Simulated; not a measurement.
# Collinear magnetic orders of MnBr2, part 2 of 2

A self-consistent run ends on one state, which hangs on the start. Several orders of MnBr2 are therefore started and their energies compared.

Plane-wave spin-polarised DFT; first run at PBEsol with U = 4 eV on Mn d; each input names its own settings.

So far, largest site moment (μB): step 2 (start 1: ferro +) 4.55; step 3 (start 2: antiferro q=(0,1/2,0) +−) 4.54; step 4 (start 3: antiferro q=(0,0,1/2) +−) 4.55; step 5 (order 4, typed as antiferro q=(0,1/2,1/2) +−) 4.54.

The database entry behind the starting cell has ideal inner coordinates that were not refined, so it need not match the best structure at ambient conditions.

## (6) Run 5 (antiferro q=(0,1/2,0) +−)

Level of this step: PBEsol with U = 4 eV on Mn d; plane-wave spin-polarised DFT, collinear, PAW, self-consistent single point; PAW set soft_1.

The same order again, its shells started from the orbital state of the lowest run.

input.yaml reads:

```yaml
crystal:
  lattice:
    - [3.82, 0.0, 0.0]
    - [-3.82, 6.616434085, 0.0]
    - [0.0, 0.0, 6.19]
  atoms:
    - { symbol: Mn, position: [0.0, 0.0, 0.0], spin: 4.5 }
    - { symbol: Mn, position: [0.0, 0.5, 0.0], spin: -4.5 }
    - { symbol: Br, position: [0.3333333333, 0.3333333334, 0.25] }
    - { symbol: Br, position: [0.3333333333, 0.8333333333, 0.25] }
    - { symbol: Br, position: [0.6666666667, 0.1666666666, 0.75] }
    - { symbol: Br, position: [0.6666666667, 0.6666666666, 0.75] }
magnetization:
  spin_polarized: true
kpoints:
  mp_grid: { grid: [8, 4, 6] }
hamiltonian:
  xc: pbesol
  hubbard:
    occupation_matrices:
      a0_more:
        matrix:
          - [0.998, 0.0, 0.0, 0.0, 0.0]
          - [0.0, 0.9976, 0.0, 0.0, -0.0003]
          - [0.0, 0.0, 0.9976, -0.0003, 0.0]
          - [0.0, 0.0, -0.0003, 0.9978, 0.0]
          - [0.0, -0.0003, 0.0, 0.0, 0.9978]
      a0_less:
        matrix:
          - [0.0198, 0.0, 0.0, 0.0, 0.0]
          - [0.0, 0.072, 0.0, 0.0, 0.038]
          - [0.0, 0.0, 0.072, 0.038, 0.0]
          - [0.0, 0.0, 0.038, 0.0483, 0.0]
          - [0.0, 0.038, 0.0, 0.0, 0.0483]
    sites:
      - { site: 0, l: d, u_eff: 4.0, starting_ns: [{ spin: up, occupation_matrix: a0_more }, { spin: down, occupation_matrix: a0_less }] }
      - { site: 1, l: d, u_eff: 4.0, starting_ns: [{ spin: up, occupation_matrix: a0_less }, { spin: down, occupation_matrix: a0_more }] }
  pseudopotentials: { kind: paw, paw: { folder: soft_1 }, xc_functional: pbe }
scf:
  occupations: { method: fermi_dirac, width: 0.05 }
  lower_state_search: "off"
checkpoint:
  write: ground.run
  compress: false
  write_wavefunctions: false
  write_every: 100000
```

Command:

```
$ dft run input.yaml --threads 4 --pin off --max-ram 8192MiB --backend cpu --events-out ev --progress --plain --runs-dir out
```

Numbers of over 12 decimals in the logs are rounded to 6 here.

Log:

```text
[...]
Crystal: 6 atoms, lattice volume = 156.451 Å³
Basis set: ecut = 420 eV, 3079 PW (Γ)
Bands: 41, of which v1, the nominal top of the filled ones, is band 29 counted from 1 (28 counted from 0)
Symmetry: 4 space group operations
[...]
k-points: 66 of 192
[...]
Starting moments: Σ|m| = 9 μB on 2 of 6 sites
[...]
Free energy (F): -18686.350778 eV
[...]
Internal energy: -18686.350778 eV  (E = F + TS)
E sigma→0 (E₀):  -18686.350778 eV
Fermi energy:    6.282469 eV
[...]
--- Specified on-site occupations, and those of the state reported ---
  electrons in the specified blocks: 10.4984 specified, 10.5040 found
[...]
Occupation matrices written to <dir>
[key lines of the parts left out:]
SCF converged after 12 iterations
Magnetization: 0.0000 μB (29.0000 up, 29.0000 down)
```

It took 16 s on 4 threads of Arm Neoverse V2, shared host; peak memory 0.98 GiB; 64 s of CPU time.

The run ends antiferromagnetic, with moments up to 4.54 μB, 0.318 meV an atom below the first run in free energy.

It ends on the same state as the earlier run of this order.

## (7) Start 6: ferro +

The same order again, its shells started from the orbital state of the lowest run.

input.yaml reads:

```yaml
crystal:
  lattice:
    - [3.82, 0.0, 0.0]
    - [-1.91, 3.3082170425, 0.0]
    - [0.0, 0.0, 6.19]
  atoms:
    - { symbol: Mn, position: [0.0, 0.0, 0.0], spin: 4.5 }
    - { symbol: Br, position: [0.3333333333, 0.6666666667, 0.25] }
    - { symbol: Br, position: [0.6666666667, 0.3333333333, 0.75] }
magnetization:
  spin_polarized: true
kpoints:
  mp_grid: { grid: [8, 8, 6] }
hamiltonian:
  xc: pbesol
  hubbard:
    occupation_matrices:
      a0_more:
        matrix:
          - [0.998, 0.0, 0.0, 0.0, 0.0]
          - [0.0, 0.9976, 0.0, 0.0, -0.0003]
          - [0.0, 0.0, 0.9976, -0.0003, 0.0]
          - [0.0, 0.0, -0.0003, 0.9978, 0.0]
          - [0.0, -0.0003, 0.0, 0.0, 0.9978]
      a0_less:
        matrix:
          - [0.0198, 0.0, 0.0, 0.0, 0.0]
          - [0.0, 0.072, 0.0, 0.0, 0.038]
          - [0.0, 0.0, 0.072, 0.038, 0.0]
          - [0.0, 0.0, 0.038, 0.0483, 0.0]
          - [0.0, 0.038, 0.0, 0.0, 0.0483]
    sites:
      - { site: 0, l: d, u_eff: 4.0, starting_ns: [{ spin: up, occupation_matrix: a0_more }, { spin: down, occupation_matrix: a0_less }] }
  pseudopotentials: { kind: paw, paw: { folder: soft_1 }, xc_functional: pbe }
scf:
  occupations: { method: fermi_dirac, width: 0.05 }
  lower_state_search: "off"
checkpoint:
  write: ground.run
  compress: false
  write_wavefunctions: false
  write_every: 100000
```

Log:

```text
[...]
Crystal: 3 atoms, lattice volume = 78.225 Å³
Basis set: ecut = 420 eV, 1521 PW (Γ)
Bands: 21, of which v1, the nominal top of the filled ones, is band 15 counted from 1 (14 counted from 0)
Symmetry: 12 space group operations
[...]
k-points: 50 of 384
[...]
Starting moments: Σ|m| = 4.5 μB on 1 of 3 sites
[...]
Per-site moments (μB) at R_I (Å): [(4.548854, 1.111371), (0.054900, 1.111371), (0.054900, 1.111371)]
Free energy (F): -9343.174434 eV
[...]
Internal energy: -9343.174434 eV  (E = F + TS)
E sigma→0 (E₀):  -9343.174434 eV
Fermi energy:    6.247246 eV
[...]
--- Specified on-site occupations, and those of the state reported ---
  electrons in the specified blocks: 5.2492 specified, 5.2500 found
[...]
Occupation matrices written to <dir>
[key lines of the parts left out:]
SCF converged after 11 iterations
Magnetization: 5.0000 μB (17.0000 up, 12.0000 down)
```

It took 2.6 s on 4 threads; peak memory 0.45 GiB.

The run ends ferromagnetic, with moments up to 4.55 μB.

It ends on the same state as the earlier run of this order.

## (8) The states side by side

Lowest of the starts tried; no proof of the ground state. Ranking, by row:

| typed order | final state | order kept | energy over the lowest (meV an atom) | energy (meV a magnetic atom) | largest moment (μB) | net moment (μB a cell) | atoms |
| --- | --- | --- | --- | --- | --- | --- | --- |
| antiferro q=(0,0,1/2) +- | antiferromagnetic | yes | 0 | 0 | 4.547 | 0 | 6 |
| antiferro q=(0,1/2,0) +- | antiferromagnetic | yes | 0.042 | 0.126 | 4.54 | 0 | 6 |
| antiferro q=(0,1/2,1/2) +- | antiferromagnetic | yes | 0.105 | 0.316 | 4.54 | 0 | 6 |
| ferro + | ferromagnetic | yes | 0.36 | 1.08 | 4.549 | 5 | 3 |

## (9) Check by the couplings

Couplings from a run on the lowest state (constrained moments), the nearest shells, then any above a tenth of the largest J:

| pair | distance (Å) | mean J (meV) | range within the shell (meV) |
| --- | --- | --- | --- |
| Mn–Mn | 3.82 | -0.101 | 0 |
| Mn–Mn | 6.19 | -0.0217 | 0 |
| Mn–Mn | 6.62 | -0.0323 | 0 |
| Mn–Mn | 7.27 | -0.0264 | 0 |
| Mn–Mn | 7.64 | -0.0728 | 0 |
| Mn–Mn | 9.06 | -0.0117 | 0.022 |
| Mn–Mn | 9.83 | -7.6e-4 | 0 |
| Mn–Mn | 10.11 | -1.9e-4 | 0 |

With E = −Σ J e·e over ordered pairs, summed pair by pair out to 11.46 Å, the orders cost (meV a magnetic atom):

| typed order | self-consistent | from the couplings |
| --- | --- | --- |
| antiferro q=(0,0,1/2) +- | 0.0 | 0.0 |
| antiferro q=(0,1/2,0) +- | 0.1 | -0.7 |
| antiferro q=(0,1/2,1/2) +- | 0.3 | -0.5 |
| ferro + | 1.1 | 1.0 |

## (10) Summary of results

```json
{
  "lowest state found": "antiferromagnetic (typed antiferro q=(0,0,1/2) +−)",
  "largest site moment in that state": "4.55 μB",
  "net moment a cell in that state": "0 μB",
  "next state": "antiferromagnetic, 0.126 meV a magnetic atom higher"
}
```

What this shows: Of the runs that finished, the antiferromagnetic state from the start «antiferro q=(0,0,1/2) +−» lies lowest, with moments up to 4.55 μB, 0.13 meV a magnetic atom below the next, another antiferromagnetic state. The two lowest states lie so close that the mesh, the functional or spin–orbit coupling could swap them. The moments on Mn change by no more than 1 % between the orders, so they keep their size. A coupling run on the lowest state with moments reads a negative rotation (-2.1 meV a cell at q = (0.25, 0.25, 0.00) of its cell, a point of a coarse mesh), so another order, collinear or not, may lie lower; for orders in the ranking the self-consistent energies outweigh this reading. The couplings rank the orders otherwise than the self-consistent runs; why was not tested.

To bear in mind: The k meshes of the cells are not all equivalent, which blurs small differences. Only 4 distinct end states were reached, which is no proof of the ground state: further patterns and wavevectors are not in the ranking. The cell is a database entry; whether it is the phase that this substance takes at low temperature was not checked, so the results belong to this structure alone. The program's own search for lower states was off in the run that this rests on.

[Logs and program files are shortened in this print: banners, set-up blocks, solver, clock and traceback lines can be left out without a mark of their own.]

[Logs are printed without paths, hosts, clocks, repeated set-up lines and the standing remarks that a program may print on its own settings, such as how far it seeks lower states.]

[Hosts, paths, dates, database ids (printed as entryN), source tags and the programs' standing remarks are cut or masked in the printed files.]

[Where a cell is said to come from a database of computed structures, the database is the Materials Project.]
